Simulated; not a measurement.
# MgSc2S4 (Fd-3m): S_i (4-fold void), q = −2, part 3 of 3

One charge state (−2) of a self-interstitial in MgSc2S4 (Fd-3m), run in a cell of 56 host atoms with 1 S put in.

Plane-wave PAW DFT, PBEsol; relaxation and single points of a defect supercell at fixed charge in a uniform background.

So far. Step 2 (Relaxing the atoms, PBEsol): After 60 cycles the residual stands at 0.020, against 0.043 at cycle 31 and a least value of 0.020. The cap of 60 cycles in the input ended the loop.

### 4. Single point

Level of this step: plane-wave PAW DFT, PBEsol; single point of a charged defect supercell on the structure relaxed with PBEsol.

Defect states can disperse in a cell of this size, so the energy is taken again at a 2×2×2 shifted mesh, on the relaxed structure. This run also reports how far each state near the gap is spread.

The sampling is now a 2×2×2 shifted mesh.

Input file qm2.point/input.yaml:

```yaml
crystal:
  checkpoint: "../qm2.relax_smeared.run"
  host: checkpoint
total_charge: -2
basis:
  ecutwfc: 420
  xc_grid: 2
hamiltonian:
  xc: pbesol
kpoints:
  mp_grid: { grid: [2, 2, 2], shift: [0.5, 0.5, 0.5] }
scf:
  occupations: { method: fermi_dirac, width: 0.01 }
  max_iter: 60
output:
  forces: true
  eigenvalues: true
  charged_corrections:
    epsilon: 6.61
    static_epsilon: 15.67
    defect_position: [0.161988, 0.125, 0.088012]
  eigenstates: { localisation: true }
  populations: true
  band_densities: [{ bands: [v1, v1] }, { bands: [c1, c1] }]
  write_density: true
  write_potential: true
  volumetric_format: npy
  elf: true
checkpoint:
  read: "../qm2.relax_smeared.run"
  write: "../qm2.point.run"
  compress: false
  write_wavefunctions: false
  write_every: 100000
```

Run with:

```
dft run input.yaml --threads 4 --pin off --max-ram 14131MiB --backend cpu --events-out ev --progress --plain --runs-dir out
```

Numbers of over 12 decimals in the logs are rounded to 6 here.

The program printed:

```text
[...]
crystal.checkpoint: the structure is that of <dir>, a `relax` run, at its step 13: its result, under pbesol at a charge of -2 e; 57 atoms read, 0 with a starting moment; crystal.structure_sha256 for this input is
[...]
Crystal: 57 atoms, lattice volume = 1184.527 Å³
Basis set: ecut = 420 eV, 23031 PW (Γ), exchange–correlation on 144×144×144 points (8 copies of the dense FFT grid, shifted against one another)
Bands: 285, of which v1, the nominal top of the filled ones, is band 228 counted from 1 (227 counted from 0)
Symmetry: 1 space group operations
[...]
k-points: 4 of 8 (time reversal used)
[...]
SCF iter   7: F=-78365.475207 eV  HF=-78365.475207 eV  |F-HF|=1.37e-9  |Δ(HF+E_count)|=   2.20e-8  Δρ=1.20e-6  dr2=2.90e-8  ethr=2.19e-11  ⟨swp⟩=10.2  Hψ=6691  notcnv=0
SCF 1 converged in 7 iterations: F = -78365.475207 eV  dr2 = 2.90e-8
[...]
SCF converged after 7 iterations
Free energy (F): -78365.475207 eV
[...]
Internal energy: -78365.475207 eV  (E = F + TS)
E sigma→0 (E₀):  -78365.475207 eV
Fermi energy:    7.485401 eV
[...]
--- Forces (eV/Å), atoms counted from 1 ---
  atom   1  Mg     0.01017043    -0.00383135    -0.00423839
  atom   2  Mg    -0.00797204    -0.00271822    -0.00329542
  [... 2 atoms left out ...]
  atom   5  Mg     0.01168432     0.01557730     0.01508028
  [... 8 atoms left out ...]
  atom  14  Sc     0.00199879    -0.06108198    -0.02393657
  [... 2 atoms left out ...]
  atom  17  Sc     0.00165505    -0.02339708    -0.06037745
  [... 7 atoms left out ...]
  atom  25  S     -0.02651935     0.04510569     0.04281402
  [... 9 atoms left out ...]
  atom  35  S     -0.02054999     0.00600874     0.00463013
  [... 10 atoms left out ...]
  atom  46  S     -0.00342183    -0.00301552     0.01406369
  [... 2 atoms left out ...]
  atom  49  S     -0.00493264     0.01344599    -0.00093728
  [... 3 atoms left out ...]
  atom  53  S      0.00805475     0.01431639     0.01600592
  [... 3 atoms left out ...]
  atom  57  S      0.00640436     0.01265585     0.01332071
  max |Σ_I F_I| component: 8.45e-6 eV/Å
--- Charged-cell corrections in eV (Makov–Payne, q = -2.000 e, ε = 6.610 of the electrons, 15.670 with the ions) ---
[...]
E_corr1          = +1.168343  (monopole, q²α_M/2εL)
  F Makov-Payne    = n/a  (the rows are of the electrons' constant alone; dft place-levels tells what screens the charge)
[...]
--- Band table (eV) ---
[...]
[... further k-points left out ...]
--- Löwdin populations: 57 sites ---
  site symbol       q [e]
     0     Mg      8.5546
     1     Mg      8.5648
  [... 2 atoms left out ...]
     4     Mg      8.5541
  [... 8 atoms left out ...]
    13     Sc     10.2552
  [... 2 atoms left out ...]
    16     Sc     10.2550
  [... 7 atoms left out ...]
    24      S      6.5606
  [... 9 atoms left out ...]
    34      S      6.6843
  [... 10 atoms left out ...]
    45      S      6.5907
  [... 2 atoms left out ...]
    48      S      6.5906
  [... 3 atoms left out ...]
    52      S      6.6942
  [... 3 atoms left out ...]
    56      S      6.6450
  spilling = 0.005432 (of n_electrons = 456.000000)
--- Band densities, each state counted as filled ---
  window                                       electrons  max residual (eV)  cut levels
  bands: [v1, v1]                               2.000000             2.5e-9           0
  bands: [c1, c1]                               2.000000             1.2e-4           0
```

Wall time 89 s (4 threads of Arm Neoverse V2, shared host); peak memory 5.7 GiB.

Under PBEsol at a 2×2×2 shifted mesh the largest force component on this structure is 0.06 eV/Å.

States next to the filling edge at the first k-point, on the run's own zero (eigenstates.tsv). The participation number counts the atoms that a state is spread over, of 57; bands count from 0.

| spin | band | energy (eV) | occupation | participation | largest share on | share |
| --- | --- | --- | --- | --- | --- | --- |
| both | 222 | 5.693 | 2.00 | 33.1 | S43 | 0.06 |
| both | 223 | 5.893 | 2.00 | 35.3 | S57 | 0.07 |
| both | 224 | 5.949 | 2.00 | 34.8 | S25 | 0.06 |
| both | 225 | 6.048 | 2.00 | 28.6 | S57 | 0.07 |
| both | 226 | 6.676 | 2.00 | 9.1 | S57 | 0.26 |
| both | 227 | 6.890 | 2.00 | 6.8 | S57 | 0.31 |
| both | 228 | 7.988 | 0.00 | 32.5 | Sc12 | 0.07 |
| both | 229 | 8.102 | 0.00 | 25.4 | Sc23 | 0.08 |
| both | 230 | 8.157 | 0.00 | 23.5 | Sc16 | 0.09 |
| both | 231 | 8.307 | 0.00 | 24.8 | Sc23 | 0.08 |
| both | 232 | 8.336 | 0.00 | 24.7 | Sc24 | 0.08 |

Under PBEsol at the first k-point of a 2×2×2 shifted mesh, the highest filled state is spread over 7 of 57 atoms, and the lowest empty one, 1.10 eV above it, is spread over 33 of 57 atoms.

Valence electrons by atom (Löwdin), nearest atoms first, with the excess over far atoms of the same element, which can also hold differences between inequivalent host sites (the log counts sites from 0):

| atom | distance from the centre (Å) | electrons | excess |
| --- | --- | --- | --- |
| S57 | 0.68 | 6.645 | -0.082 |
| Mg5 | 2.20 | 8.554 | -0.014 |
| Mg1 | 2.36 | 8.555 | -0.014 |
| S49 | 2.69 | 6.591 | -0.136 |
| S53 | 2.76 | 6.694 | -0.032 |
| Sc17 | 2.81 | 10.255 | 0.051 |
| S25 | 2.93 | 6.561 | -0.166 |
| S35 | 2.97 | 6.684 | -0.042 |

Smooth density of the highest filled band in the ac plane at fractional y = 0.125, through the centre, with atoms of Sc and S within 0.45 Å of it.

Ten steps, logarithmic in the rise over the least value, from '0' (0.00 Å⁻³) to '9' (0.20 Å⁻³), each cell a mean:
```
001221244424420000000000000000
134443333444300000011100000000
246665321455520011011100000001
245554211443420011100000000000
012321000110100001100000000000
124431000000000000000000000000
123331000000000000000000000000
012331000000000000000000000110
001342000000000000000000000111
001343000000000000000000110000
000242000000000000000000011000
011221000000000000000000000000
012332100000000000012211100000
012332100000000111023332221100
011111100000000123213432222210
023332100000000013311210022320
013331000000000001221000010111
001110110022101221011111100111
100002332145415654202212210232
100014665158738886434223331443
112216897368838987666533442343
134555998458856775577742343331
135674788426642442343431122210
124564466414431000000110001100
```
Columns run along a (10.6 Å), rows up along c (10.6 Å). Atoms in or near the plane, at fractional coordinates: Sc at (0.13, 0.62), Sc at (0.65, 0.12), Sc at (0.35, 0.90), Sc at (0.88, 0.38), S at (0.43, 0.14), S at (0.88, 0.62), S at (0.37, 0.64), S at (0.89, 0.14), S at (0.12, 0.38), S at (0.61, 0.88), S at (0.11, 0.84), S at (0.64, 0.37).

Smooth density of the lowest empty band in the ac plane at fractional y = 0.125, through the centre, with atoms of Sc and S within 0.45 Å of it.

Ten steps, logarithmic in the rise over the least value, from '_' (0.00 × 1e-2 Å⁻³) to '@' (3.69 × 1e-2 Å⁻³), each cell a mean:
```
::....__....________----..______....::::::..________....::::
------..__________--**##==______..::::::::..______......::::
--====--........__++##**::________....::::..____........::::
--====::..::......--++--__________..::--::................::
..::::::::::............__________..::--::::................
__..::::::..............____________....::::::::::::..______
..::::::..........::::::..__________......::::::::::::..____
..::----==--::....::::::....______........::::::--==--::....
....==##%%##--....::..::----..................::--==--::::..
..::**%%%%++::........::----::..............__....::::::::..
..::--++----::....____..::::::::::......________..::----::..
..........::::..________......::::::....______....::::::....
........::....__________........::::::::..____..::::::::::..
....::::::..____________........::------::......::--####==::
..::::..::--::....______________..::--::........::##@@@@++..
......::====--::......__________..::::::::::....==%%@@##....
....__::------::......____________..::--::......::====::::::
..____..::::::::....______________....::............::::::..
________....::::..____............................::::::..__
__________..::::..__..----..------::::==++--....::----::..__
..________..----::__::====..--==----++##%%++::..::::..----::
..____..::..::--::..::====::::::--::++####==........::====--
..____::--::..::::....::--::........--++++::....__..::----::
..____..::::........__......____....::::::::..______..::::::
```
Columns run along a (10.6 Å), rows up along c (10.6 Å). Atoms in or near the plane, at fractional coordinates: Sc at (0.13, 0.62), Sc at (0.65, 0.12), Sc at (0.35, 0.90), Sc at (0.88, 0.38), S at (0.43, 0.14), S at (0.88, 0.62), S at (0.37, 0.64), S at (0.89, 0.14), S at (0.12, 0.38), S at (0.61, 0.88), S at (0.11, 0.84), S at (0.64, 0.37).

Valence density in the ac plane at fractional y = 0.125, through the centre, with atoms of Sc and S within 0.45 Å of it. It is the smooth field of the valence electrons, not physical close to the nuclei.

Values in e/Å³, 13 rows by 16 columns, each cell a mean:
```
0.2 0.3 0.3 0.3 0.7 3.4 2.3 0.2 0.3 0.8 0.8 0.3 0.1 0.0 0.0 0.1
0.6 1.0 0.9 0.4 0.9 4.9 3.3 0.3 0.6 0.9 0.9 0.5 0.1 0.0 0.0 0.1
0.5 1.0 0.9 0.3 0.2 0.4 0.3 0.1 0.2 0.6 0.6 0.2 0.1 0.0 0.0 0.1
0.2 0.5 0.6 0.2 0.3 0.7 0.7 0.3 0.1 0.1 0.1 0.1 0.1 0.3 0.4 0.2
0.3 3.1 5.0 1.0 0.6 0.9 0.9 0.6 0.1 0.0 0.0 0.0 0.3 0.9 0.8 0.7
0.3 2.1 3.6 0.7 0.3 0.7 0.7 0.3 0.1 0.0 0.0 0.0 0.2 0.8 0.9 0.6
0.2 0.4 0.5 0.2 0.1 0.1 0.1 0.1 0.1 0.2 0.2 0.1 0.1 0.3 0.5 0.2
0.5 1.0 0.9 0.4 0.1 0.0 0.0 0.0 0.2 0.8 0.9 0.7 0.3 2.9 4.4 0.8
0.5 0.9 0.9 0.4 0.1 0.0 0.0 0.0 0.2 0.9 0.8 0.8 0.4 2.7 4.0 0.8
0.1 0.2 0.3 0.1 0.1 0.1 0.2 0.2 0.2 0.3 0.5 0.3 0.1 0.3 0.5 0.2
0.1 0.1 0.2 0.3 0.2 0.4 0.9 0.9 0.6 0.6 2.2 0.9 0.3 0.9 0.9 0.6
0.1 0.2 0.7 1.0 0.6 0.4 0.9 0.9 0.7 1.8 6.2 2.8 0.4 0.9 0.9 0.7
0.1 0.2 0.6 0.9 0.6 0.3 0.4 0.4 0.2 0.3 1.0 0.4 0.1 0.3 0.4 0.2
```
Columns run along a (10.6 Å), rows up along c (10.6 Å). Atoms in or near the plane, at fractional coordinates: Sc at (0.13, 0.62), Sc at (0.65, 0.12), Sc at (0.35, 0.90), Sc at (0.88, 0.38), S at (0.43, 0.14), S at (0.88, 0.62), S at (0.37, 0.64), S at (0.89, 0.14), S at (0.12, 0.38), S at (0.61, 0.88), S at (0.11, 0.84), S at (0.64, 0.37).

From the caveats of place-levels on the PBEsol run of this state at a 2×2×2 shifted mesh, each cut to its opening words:

- charge −2: it parts from the run at its places by a charge that spreads by about 2.4 Å along one vector (1.8 Å or more is wide), by its potential at epsilon 6.61, taken [...]
- charge −2: its alignment with the host at atomic sites is doubtful: the mean over the far sites moves by +0.0505 eV from their farther parts to their nearer, more than [...]
- charge −2: its displacements don't fall off away from the defect: farther atoms stand 0.048 Å off the host's places

### 5. What came out

```
charge                                                                 : −2
total moment                                                           : none, the run has no spin polarisation
energy gained in the first finished relaxation of this state as set up : 3.91 eV, from the start as set up
largest displacement from the places given at the start                : 0.68 Å
neighbours of S57                                                      : Mg 2.39, Mg 2.49, Sc 2.50, Sc 2.50, S 2.64, S 2.78, S 2.78 Å
highest filled state at the first k-point                              : spread over 7 of 57 atoms
lowest empty state at the first k-point                                : 1.10 eV above it, spread over 33 of 57 atoms
```

**Reading.** At charge −2 the cell relaxes by 3.91 eV from its start (a figure that depends in part on that start) in its first finished relaxation; after the last one (PBEsol) atoms stand up to 0.68 Å from the places given at the start; at the first k-point the highest filled state is spread over 7 of 57 atoms and the lowest empty one lies 1.10 eV above it. place-levels (PBEsol) holds charge −2 at 0 μB (lowest) and 2 μB (0.33 eV over the lowest), and puts (−1/−2) at 2.22 eV (with band filling) above the valence top, with a gap of 1.46 eV. The energy fell by 3.912 eV from the randomly displaced start; against the sites as typed, S57 ends farthest off, by 0.68 Å, once the mean shift is taken out. S57 ends 0.68 Å from where it was put, so the defect's name tells the start alone. Against a neutral run at the same places, place-levels reads the difference in charge as wide (2.39 Å where it is widest against the cell, wide from 1.83 Å); the carrier so read can be that of either run. Fixed occupations did not converge here, and a width of 0.01 eV did. What this leaves open: PBEsol makes the gap too small and tends to spread out bound carriers.

[Logs are printed without paths, hosts, clocks, repeated set-up lines and the standing remarks that a program may print on its own settings, such as how far it seeks lower states.]

[Hosts, paths, dates, database ids (printed as entryN), source tags and the programs' standing remarks are cut or masked in the printed files.]

[A defect's name tells the site on which it was built; relaxed atoms can leave that site.]

[For some hosts the program warned that the k-mesh of the response run may be too coarse for force constants and the static dielectric constant; such warnings are not shown here.]
